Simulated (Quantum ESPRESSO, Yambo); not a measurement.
# FeS2 (Marcasite): G0W0 with Yambo, start to end, part 3 of 3

How does a plane-wave GW calculation on FeS2 (Marcasite) run from the first input to the gap?

Quantum ESPRESSO 7.5 and Yambo 5.3.0; PBE and many-body steps on it, plane waves. Known limits of the many-body steps: not at the basis limit; no spin polarisation; d states lean on the start; coarse k mesh.

So far. Step 3 (Bands along the symmetry lines): The gap is 0.787 eV, −0.050 eV from the run before at this level. Step 4 (Empty states on the mesh, 4×2×4 mesh, 113 bands): On this mesh the gap is 0.829 eV.

The database entry behind the starting cell differs from later determinations by our own check (an axis about 0.6 % short against later determinations), so it need not match the best structure at ambient conditions.

## Step 6: Screening and self-energy, 4×2×4 mesh, 113 bands, screening to 95.2 eV

G0W0 replaces the xc potential by the self-energy, built once from these orbitals. Only a window of levels is corrected, while the sums run over the empty bands that the input names.

This step: G0W0 on PBE, plane waves, norm-conserving pseudopotentials.

Contents of gw1.in:

```
HF_and_locXC
gw0
dyson
ppa
em1d
rim_cut
RandQpts= 1000000
RandGvec= 1 RL
EXXRLvcs= 82 Ry
VXCRLvcs= 328 Ry
Chimod= "HARTREE"
% BndsRnXp
 1 | 113 |
%
NGsBlkXp= 7 Ry
% LongDrXp
 1 | 1 | 1 |
%
% GbndRnge
 1 | 113 |
%
DysSolver= "n"
ExtendOut
PPAPntXp= 27.21138 eV
% QPkrange
 1 | 18 | 19 | 36 |
%
```

Launch:

```
$ OMP_NUM_THREADS=1 mpirun -n 4 yambo -F gw1.in -J gw1 -C gw1 > gw1.log
```

Output:

```text
 Yambo, version 5.3.0

 [02] CORE Variables Setup
 =========================

  [... cell, symmetries and grids as in the set-up ...]

  [02.05] Energies & Occupations
  ==============================

  [X] === General ===
  [X] Electronic Temperature                        :  0.000000  0.000000 [eV K]
  [X] Bosonic    Temperature                        :  0.000000  0.000000 [eV K]
  [X] Finite Temperature mode                       : no
  [X] El. density                                   :  0.69436E+24 [cm-3]
  [X] Fermi Level                                   :  12.73885 [eV]

  [X] === Gaps and Widths ===
  [X] Conduction Band Min                           :  0.828547 [eV]
  [X] Valence Band Max                              :  0.000000 [eV]
  [X] Filled Bands                                  :  28
  [X] Empty Bands                                   :   29  113
  [X] Direct Gap                                    :  1.171307 [eV]
  [X] Direct Gap localized at k                     :   6
  [X] Indirect Gap                                  :  0.828547 [eV]
  [X] Indirect Gap between kpts                     :   8   6
  [X] Last valence band width                       :  0.925234 [eV]
  [X] 1st conduction band width                     :  0.947486 [eV]

 [03] Transferred momenta grid and indexing
 ==========================================

 IBZ Q-points                                      :  18
 BZ  Q-points                                      :   32

 K/Q-points units:
 rlu = crystal or reduced units; cc = cartesian coordinates; iku = interal k-units

 Q [ 1]         [rlu]:  0.000000  0.000000  0.000000
 Q [ 2]         [rlu]:  0.000000  0.000000  0.250000
 Q [ 3]         [rlu]:  0.000000  0.000000 -0.500000
 Q [ 4]         [rlu]:  0.000000 -0.500000  0.000000
 Q [ 5]         [rlu]:  0.000000 -0.500000  0.250000
 Q [ 6]         [rlu]:  0.000000 -0.500000 -0.500000
 Q [ 7]         [rlu]:  0.250000  0.000000  0.000000
 Q [ 8]         [rlu]:  0.250000  0.000000  0.250000
 Q [ 9]         [rlu]:  0.250000  0.000000 -0.500000
 Q [10]         [rlu]:  0.250000 -0.500000  0.000000
     [... 6 further rows ...]
 Q [17]         [rlu]: -0.500000 -0.500000  0.250000
 Q [18]         [rlu]: -0.500000 -0.500000 -0.500000

 [04] Coloumb potential Random Integration (RIM)
 ===============================================

  [04.01] RIM initialization
  ==========================

  * Diagonal components only detected *

  8 x (sBL volume)        :  0.113941 [a.u.]
  sBZ random points       :  1000000
  Points outside the sBZ  :   7992674
  RL volume               :  0.455765 [a.u.]
  Integrated volume       :  0.456183 [a.u.]

  [04.02] RIM integrals
  =====================

  Gamma point sphere radius             :  0.087938 [a.u.]
  Points outside the sphere             :   799957
  [Int_sBZ(q=0) 1/q^2]*(Vol_sBZ)^(-1/3) =:  7.516099
                                 should be <:  7.795600

  Summary of Coulomb integrals for non-metallic bands |Q|[au] RIM/Bare

  Q [1] 0.100000E-4 0.964146 * Q [7] 0.187214 0.870156
  Q [2] 0.246656 1.041117 * Q [4] 0.308434 1.164716
  Q [8] 0.309658 1.012278 * Q [10] 0.360805 1.082167
  Q [13] 0.374428 0.969121 * Q [5] 0.394931 1.085846
  Q [11] 0.437058 1.051129 * Q [14] 0.448369 0.993112
  Q [16] 0.485106 1.017945 * Q [3] 0.493311 1.016749
  Q [9] 0.527641 1.011751 * Q [17] 0.544212 1.015843
  Q [6] 0.581797 1.024693 * Q [12] 0.611176 1.019169
  Q [15] 0.619316 1.004391 * Q [18] 0.691870 1.010305

 [05] Dipoles
 ============

  [05.01] Setup: observables and procedures
  =========================================

  [WARNING] [x,Vnl] slows the Dipoles computation. To neglect it rename the ns.kb_pp file

 [06] Dynamic Dielectric Matrix (PPA)
 ====================================

 [WR./gw1//ndb.pp]---------------------------------------------------------------
  Brillouin Zone Q/K grids (IBZ/BZ)                :   18   32   18   32
  RL vectors                                       :   8413 [WF]
  Coulomb cutoff potential                         : none
  Electronic Temperature                           :  0.000000 [K]
  Bosonic    Temperature                           :  0.000000 [K]
  PPA    diel. fun.  energies                      : Perdew, Burke & Ernzerhof(X)+Perdew, Burke & Ernzerhof(C)
  wavefunctions                                    : Perdew, Burke & Ernzerhof(X)+Perdew, Burke & Ernzerhof(C)
  Global Gauge                                     : length
  X matrix size                                    :  179
  X band range                                     :    1  113
  X e/h energy range                               : -1.000000 -1.000000 [eV]
  X Time ordering                                  : R
  X Hxc Kernel                                     : HARTREE
  X Drude frequency                                :  0.000000  0.000000
  X poles                                          :  100.0000 [o/o]
  RL vectors in the sum                            :   8413
  [r,Vnl] included                                 : yes
  Field direction                                  :  0.577350E-5  0.577350E-5  0.577350E-5
  BZ energy Double Grid                            : no
  BZ energy DbGd points                            : 0
  BZ Q point size factor                           : -1.000000
  X Optical Averaged directions                    : none

 [07] Local Exchange-Correlation + Non-Local Fock
 ================================================

 [VXC] Plane waves :   54623
 [EXS] Plane waves :   6815

 QP @ state[ 1 ] K range:   1  18
 QP @ state[ 1 ] b range:   19   36

 [xc] Functional : Perdew, Burke & Ernzerhof(X)+Perdew, Burke & Ernzerhof(C)
 [xc] LIBXC used to calculate xc functional
  PP Number of Atomic Species                      :  2
  NLCC RL compoments                               :   54623
  PP Number of Atomic Species                      :  2
  NLCC RL compoments                               :   54623

 [xc] E_xc :  -35.09858 [Ha]
      E_xc :  -70.19715 [Ry]

  Local XC kind (lXC) : Perdew, Burke & Ernzerhof(X)+Perdew, Burke & Ernzerhof(C)
  Non-Local XC kind (nlXC) : Hartree-Fock

  Corrections @ K [1] :  [eV]
 <19|nlXC|19> = -22.11801 -0.39978E-17 <19|lXC|19> = -18.95475  0.37760E-15
 <20|nlXC|20> = -22.19934  0.11611E-16 <20|lXC|20> = -19.51810 -0.37783E-15
 <21|nlXC|21> = -16.23699 -0.15363E-16 <21|lXC|21> = -13.42522 -0.94413E-16
 <22|nlXC|22> = -16.41626  0.14646E-17 <22|lXC|22> = -14.00537 -0.18883E-15
 <23|nlXC|23> = -27.18889 -0.12524E-18 <23|lXC|23> = -22.38397  0.75526E-15
 <24|nlXC|24> = -28.57267 -0.52681E-17 <24|lXC|24> = -25.23587 -0.37834E-15
 <25|nlXC|25> = -28.84595 -0.11525E-16 <25|lXC|25> = -24.60194 -0.11801E-16
 <26|nlXC|26> = -30.43412 -0.23224E-16 <26|lXC|26> = -26.41160  0.46157E-18
 <27|nlXC|27> = -30.39594 -0.37614E-17 <27|lXC|27> = -26.40827 -0.75507E-15
 <28|nlXC|28> = -27.58983  0.19855E-16 <28|lXC|28> = -25.53873  0.47232E-16
[...]
Corrections @ K [2] :  [eV]
[...]
Corrections @ K [3] :  [eV]
[...]
Corrections @ K [4] :  [eV]
[...]
Corrections @ K [5] :  [eV]
[...]
[... 12 further k-points ...]
  Corrections @ K [18] :  [eV]
[...]
<32|nlXC|32> = -17.08293  0.16292E-17 <32|lXC|32> = -22.61943 -0.18879E-15
 <33|nlXC|33> = -16.84535 -0.17733E-18 <33|lXC|33> = -23.46408  0.22972E-19
 <34|nlXC|34> = -16.84982 -0.13317E-17 <34|lXC|34> = -23.46406  0.47970E-16
 <35|nlXC|35> = -7.693356  0.34501E-18 <35|lXC|35> = -13.20123 -0.23601E-15
 <36|nlXC|36> = -7.695990  0.99728E-18 <36|lXC|36> = -13.20123 -0.53206E-16

  [07.01] Hartree-Fock occupations report
  =======================================

  [Hartree-Fock] === General ===
  [Hartree-Fock] Electronic Temperature             :  0.000000  0.000000 [eV K]
  [Hartree-Fock] Bosonic    Temperature             :  0.000000  0.000000 [eV K]
  [Hartree-Fock] Finite Temperature mode            : no
  [Hartree-Fock] El. density                        :  0.69436E+24 [cm-3]
  [Hartree-Fock] Fermi Level                        :  12.73885 [eV]

  [Hartree-Fock] === Gaps and Widths ===
  [Hartree-Fock] Conduction Band Min                :  4.769200 [eV]
  [Hartree-Fock] Valence Band Max                   : -2.559321 [eV]
  [Hartree-Fock] Filled Bands                       :  28
  [Hartree-Fock] Empty Bands                        :   29  113
  [Hartree-Fock] Direct Gap                         :  7.328521 [eV]
  [Hartree-Fock] Direct Gap localized at k          :  1
  [Hartree-Fock] Indirect Gap                       :  7.328521 [eV]
  [Hartree-Fock] Indirect Gap between kpts          :  1  1
  [Hartree-Fock] Last valence band width            :  3.358756 [eV]
  [Hartree-Fock] 1st conduction band width          :  2.552543 [eV]

 [08] Dyson equation: Newton solver
 ==================================

  [08.01] G0W0 (W PPA)
  ====================

  [  GW  ] Bands range     :    1  113
  [GW/PPA] G damping       :  0.100000 [eV]

  QP @ state[ 1 ] K range:   1  18
  QP @ state[ 1 ] b range:   19   36

   Sc/G bands                                       :    1  113
   Sc/G damping                                     :  0.100000 ev
   Sc bands terminator                              : no
   Sx RL components                                 :   6815

   QP @ state[ 1 ] K range                          :   1  18
   QP @ state[ 1 ] b range                          :   19   36
   GF energies kind                                 : Perdew, Burke & Ernzerhof(X)+Perdew, Burke & Ernzerhof(C)
   GF WF`s kind                                     : Perdew, Burke & Ernzerhof(X)+Perdew, Burke & Ernzerhof(C)
   Xs energies kind                                 : Perdew, Burke & Ernzerhof(X)+Perdew, Burke & Ernzerhof(C)
   Xs WF`s kind                                     : Perdew, Burke & Ernzerhof(X)+Perdew, Burke & Ernzerhof(C)

 [11] Game Over & Game summary
```

Numbers from this step:

```
G0W0 gap on the mesh                         : 0.5704 eV
starting gap on the mesh                     : 0.8285 eV
k of the valence top                         : 0.25, 0, 0.25
k of the conduction bottom                   : 0, 0, 0
least direct G0W0 gap on the computed points : 0.9766 eV
Z at the valence top                         : 0.7220
Z at the conduction bottom                   : 0.7880
```

The gap on the mesh goes from 0.83 eV to 0.57 eV, a correction of −0.26 eV.

Limits: finite bands, cutoff and mesh; no spin polarisation; d states lean on the start; coarse k mesh. v1 is the top filled band, c1 the lowest empty one. Levels before and after the correction, in eV, zero at the valence-band top of each column:

|  | conduction bottom | valence top |
| --- | --- | --- |
| Kohn-Sham | 0.83 | 0.00 |
| G0W0 | 0.57 | 0.00 |

|  | level | energy (eV) |
| --- | --- | --- |
| Kohn-Sham | Γ v3 | -0.795 |
| Kohn-Sham | Γ v2 | -0.758 |
| Kohn-Sham | Γ v1 | -0.508 |
| Kohn-Sham | Γ c1 | 1.150 |
| Kohn-Sham | Γ c2 | 1.414 |
| Kohn-Sham | Γ c3 | 2.669 |
| Kohn-Sham | (0.25 0 0.25) v3 | -0.791 |
| Kohn-Sham | (0.25 0 0.25) v2 | -0.202 |
| Kohn-Sham | (0.25 0 0.25) v1 | 0.000 |
| Kohn-Sham | (0.25 0 0.25) c1 | 1.298 |
| Kohn-Sham | (0.25 0 0.25) c2 | 1.657 |
| Kohn-Sham | (0.25 0 0.25) c3 | 1.773 |
| G0W0 | Γ v3 | -0.682 |
| G0W0 | Γ v2 | -0.634 |
| G0W0 | Γ v1 | -0.406 |
| G0W0 | Γ c1 | 0.570 |
| G0W0 | Γ c2 | 1.782 |
| G0W0 | Γ c3 | 2.212 |
| G0W0 | (0.25 0 0.25) v3 | -0.759 |
| G0W0 | (0.25 0 0.25) v2 | -0.234 |
| G0W0 | (0.25 0 0.25) v1 | 0.000 |
| G0W0 | (0.25 0 0.25) c1 | 1.536 |
| G0W0 | (0.25 0 0.25) c2 | 1.842 |
| G0W0 | (0.25 0 0.25) c3 | 1.663 |

## Step 7: Where the time went

Times are wall times on the hardware named with each run, good to a factor of about two.

| step | time | memory (GiB) |
| --- | --- | --- |
| ground state | 78 s | 0.57 |
| bands along the symmetry lines | 32 s | 0.34 |
| empty states on the mesh | 38 s | 0.51 |

## Step 8: Results

```json
{
  "PBE gap": "0.79 eV, indirect",
  "G0W0 gap on the mesh": "0.57 eV",
  "G0W0 gap over the zone (rigid shift)": "0.53 eV",
  "GW settings": "4×2×4 mesh, 113 bands, screening to 95.2 eV, Godby-Needs plasmon pole",
  "known limits": "not at the basis limit; no spin polarisation; d states lean on the start; coarse k mesh"
}
```

In words: G0W0 moves the gap on the mesh from 0.83 eV to 0.57 eV (−0.26 eV), with Z of 0.72 and 0.79 at the edges. The mesh misses the band edges by 0.04 eV in all; a rigid shift gives 0.53 eV for the zone. The dearest step here is «screening and self-energy». Bands and cutoff are finite, so the gap is not at the basis limit. The miss can reach some tenths of an eV and take either sign; the mesh is an error of its own. The 4×2×4 mesh is coarse for this cell, which bears on the long-range parts of exchange and screening. The runs have no spin polarisation. For a closed low-spin shell that is the natural state; where a d or f shell is open it is a constraint, and the gap is then not the crystal's own. With d states at the gap, one-shot GW leans hard on its start.

[Paths, hosts, dates, memory and timing lines, banners, echoed tables and standing remarks are left out of the program output.]

[Logs are printed without paths, hosts, clocks, repeated set-up lines and the standing remarks that a program may print on its own settings, such as how far it seeks lower states.]

[Runs of the session that timed out or met a known fault of the program may be left out.]

[Hosts, paths, dates, database ids (printed as entryN), source tags and the programs' standing remarks are cut or masked in the printed files.]
